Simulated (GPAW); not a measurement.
# Cost against accuracy in the optics of ZnS (Wurtzite-2H)

Settings are changed, step by step, from a base run on ZnS (Wurtzite-2H). The cell comes from an older database entry, whose edges can differ from later determinations, mostly by under a per cent.

Program: GPAW 26.7.0. Level of theory: DFT, PBE, plane-wave PAW (GPAW data sets), scalar-relativistic, RPA, optical limit. Results are calculated unless marked as measured.

Most raw output is cut from this account.

The database entry behind the starting cell differs from later determinations by our own check (about 0.4 % short), so it need not match the best structure at ambient conditions.

## (1) The starting structure

Symmetry: P6_3mc, No. 186, hexagonal system. Conventional cell: a = 3.811 Å, b = 3.811 Å, c = 6.234 Å, α = 90.00°, β = 90.00°, γ = 120.00°. Nearest to Zn lie 4 S at 2.31 to 2.40 Å. Nearest to S lie 4 Zn at 2.31 to 2.40 Å. Farther neighbours and most contacts between anions are not listed.

## (2) Ground state

First the ground state: is it a metal or has it a gap?

This step: DFT, PBE, plane-wave PAW (GPAW data sets), scalar-relativistic, ground state (GPAW 26.7.0).

gs.py reads:

```python
from ase import Atoms
from ase.dft.bandgap import bandgap
from gpaw import GPAW, PW, FermiDirac

atoms = Atoms(['Zn', 'Zn', 'S', 'S'],
              cell=[[3.810999999987, 0.000000000000, 0.000000000000],
                    [-1.905499999994, 3.300422813811, 0.000000000000],
                    [0.000000000000, 0.000000000000, 6.234000000000]],
              scaled_positions=[[0.666666666667, 0.333333333333, 0.500000000000],
                                [0.333333333333, 0.666666666667, 0.000000000000],
                                [0.666666666667, 0.333333333333, 0.885000000000],
                                [0.333333333333, 0.666666666667, 0.385000000000]],
              pbc=[True, True, True])
atoms.calc = GPAW(mode=PW(500), xc='PBE', kpts={'size': (7, 7, 4), 'gamma': True},
                  occupations=FermiDirac(0.05), maxiter=150, txt='gs.txt')
print('energy (eV)', atoms.get_potential_energy())
print('Fermi level (eV)', atoms.calc.get_fermi_level())
print('valence electrons', atoms.calc.get_number_of_electrons())
print('gap (eV)', bandgap(atoms.calc, output=None)[0])
print('direct gap (eV)', bandgap(atoms.calc, direct=True, output=None)[0])
atoms.calc.write('gs.gpw')
```

The run is started by

```
$ OMP_NUM_THREADS=1 python gs.py
```

The job ended after 22 s (1 thread of Arm Neoverse V2, shared host; peak memory 0.17 GiB).

Numbers from this step:

```
energy                 : -13.79 eV
Fermi energy           : 4.766 eV
gap on the k-mesh      : 2.244 eV
direct gap on the mesh : 2.244 eV
electrons              : 36
```

There is a gap, 2.24 eV on this mesh (points off the mesh can give less), so no carriers' term is needed.

## (3) Bands for the response

The response needs many more empty bands than the density does.

This step: DFT, PBE, plane-wave PAW (GPAW data sets), scalar-relativistic, bands at fixed density (GPAW 26.7.0).

nscf.py reads:

```python
from ase.dft.bandgap import bandgap
from gpaw import GPAW, FermiDirac

calc = GPAW('gs.gpw').fixed_density(kpts={'size': (10, 10, 5), 'gamma': True}, nbands=62, convergence={'bands': 56},
                                    occupations=FermiDirac(0.001), txt='nscf.txt')
print('gap (eV)', bandgap(calc, output=None)[0])
print('direct gap (eV)', bandgap(calc, direct=True, output=None)[0])
print('top band over the Fermi level (eV)', min(calc.get_eigenvalues(kpt=k)[55] for k in range(len(calc.get_ibz_k_points()))) - calc.get_fermi_level())
calc.write('full.gpw', mode='all')
```

The run is started by

```
$ OMP_NUM_THREADS=1 python nscf.py
```

Elapsed: 2.8 min, on 1 thread; peak memory 0.3 GiB.

## (4) Dielectric function, RPA

Transitions between filled and empty bands, summed over the zone, give the optical response, so mesh, band count and broadening shape it.

The induced potential is part of this response.

This step: DFT, PBE, plane-wave PAW (GPAW data sets), scalar-relativistic, RPA, optical limit (GPAW 26.7.0).

df.py reads:

```python
from gpaw.response.df import DielectricFunction

df = DielectricFunction('full.gpw', frequencies={'type': 'nonlinear', 'domega0': 0.03, 'omega2': 8},
                        ecut=60,
                        eta=0.2,
                        nbands=56,
                        txt='df.txt')
for direction in ['x', 'z']:
    df.get_dielectric_function(xc='RPA', direction=direction, filename=f'df_{direction}.csv')
```

The run is started by

```
$ OMP_NUM_THREADS=1 python df.py
```

Wall time 25 s (1 thread); peak memory 0.44 GiB.

This step gave:

```
electronic dielectric constant ε∞, mean over x, y and z (by symmetry where fewer were run) : 5.522
main peak of Im epsilon, first axis                                                        : 5.531 eV
```

Values under the direct gap are tails of Lorentzian lines. Im ε against photon energy; read off at these points:

```tsv
photon energy (eV)	E ∥ x	E ∥ z
0.00	0	0
0.50	0.0304	0.0329
1.00	0.0673	0.0734
1.50	0.126	0.140
2.00	0.317	0.374
2.50	0.536	0.680
3.00	1.33	1.50
3.50	1.97	1.55
4.00	2.74	2.56
4.50	4.81	4.56
5.00	6.39	8.78
5.50	8.79	9.81
6.00	7.11	5.86
6.50	7.25	6.70
6.66	7.51	7.09
7.00	7.20	6.95
7.50	5.84	5.44
8.00	4.50	4.50
8.50	4.58	4.25
9.00	3.97	3.61
9.50	3.08	3.08
10.00	2.84	2.71
10.50	2.94	2.73
11.00	2.34	2.17
11.50	1.80	1.92
12.00	1.76	1.72
12.50	1.51	1.23
13.00	1.22	1.09
13.50	1.02	1.09
14.00	0.955	1.06
14.50	0.831	0.860
15.00	0.705	0.832
15.50	0.644	0.723
16.00	0.567	0.659
16.50	0.507	0.575
17.00	0.501	0.547
17.50	0.466	0.466
18.00	0.430	0.414
18.50	0.481	0.434
19.00	0.472	0.440
19.50	0.424	0.443
20.00	0.397	0.415
20.50	0.379	0.396
21.00	0.334	0.305
21.50	0.307	0.313
```

## (5) ALDA kernel

The adiabatic LDA kernel adds short-range exchange and correlation to the response; in crystals it binds no excitons.

This step: DFT, PBE, plane-wave PAW (GPAW data sets), scalar-relativistic, linear-response TDDFT with the ALDA kernel, optical limit (GPAW 26.7.0).

df.py, as its differences from that of step 4:

```diff
@@ -8,2 +8,2 @@
 for direction in ['x', 'z']:
-    df.get_dielectric_function(xc='RPA', direction=direction, filename=f'df_{direction}.csv')
+    df.get_dielectric_function(xc='ALDA', direction=direction, filename=f'df_{direction}.csv')
```

The run is started by

```
$ OMP_NUM_THREADS=1 python df.py
```

The job ended after 33 s (1 thread; peak memory 0.86 GiB).

Read-outs, printed or worked out from the files:

| Quantity | Value |
| --- | --- |
| electronic dielectric constant ε∞, mean over x, y and z (by symmetry where fewer were run) | 5.788 |
| main peak of Im epsilon, first axis | 5.498 eV |

The runs together, line E ∥ x. The Im ε, E ∥ x by photon energy; read off at these points:

```tsv
photon energy (eV)	base run	ALDA kernel
0.0	0	0
1.0	0.0673	0.0735
2.0	0.317	0.344
3.0	1.33	1.46
4.0	2.74	3.10
5.0	6.39	7.16
5.5	8.79	9.49
6.0	7.11	7.34
6.7	7.47	7.75
7.0	7.20	7.45
8.0	4.50	4.62
9.0	3.97	3.95
10.0	2.84	2.98
11.0	2.34	2.24
12.0	1.76	1.71
13.0	1.22	1.18
14.0	0.955	0.918
15.0	0.705	0.677
16.0	0.567	0.545
17.0	0.501	0.499
18.0	0.430	0.423
19.0	0.472	0.457
20.0	0.397	0.385
21.0	0.334	0.315
```

ε∞ goes from 5.52 to 5.79 and the main peak goes from 5.53 to 5.50 eV, at about the same cost with the bands' step included (this step alone took 33 s, against 25 s).

## (6) What came out

| Item | Value |
| --- | --- |
| electronic dielectric constant ε∞, mean over x, y and z (by symmetry where fewer were run) (RPA) | 5.52 |
| main peak of Im epsilon, first axis | 5.53 eV |

In words: ε∞ moves in “ALDA kernel” (+5 %). On the mesh the gap is 2.24 eV and the least direct gap 2.24 eV. In the base spectrum excitons and phonon-assisted transitions are missing; PBE gaps are as a rule too small, which pulls the onset down and ε∞ up. The sum runs over mesh points, so small or evenly spaced maxima can still be ripples of the mesh. The mesh misses the corner K of the hexagonal zone, so gaps read from it can be too wide where band edges lie there. In this version of GPAW the matrix elements of the optical limit are incomplete, which can lower ε − 1 by up to a tenth where first-row anions or d states rule, and shift it by more in d metals.

[Machine, clock and banner lines and Python warnings are left out of the logs.]

[Logs are printed without paths, hosts, clocks, repeated set-up lines and the standing remarks that a program may print on its own settings, such as how far it seeks lower states.]

[Hosts, paths, dates, database ids (printed as entryN), source tags and the programs' standing remarks are cut or masked in the printed files.]
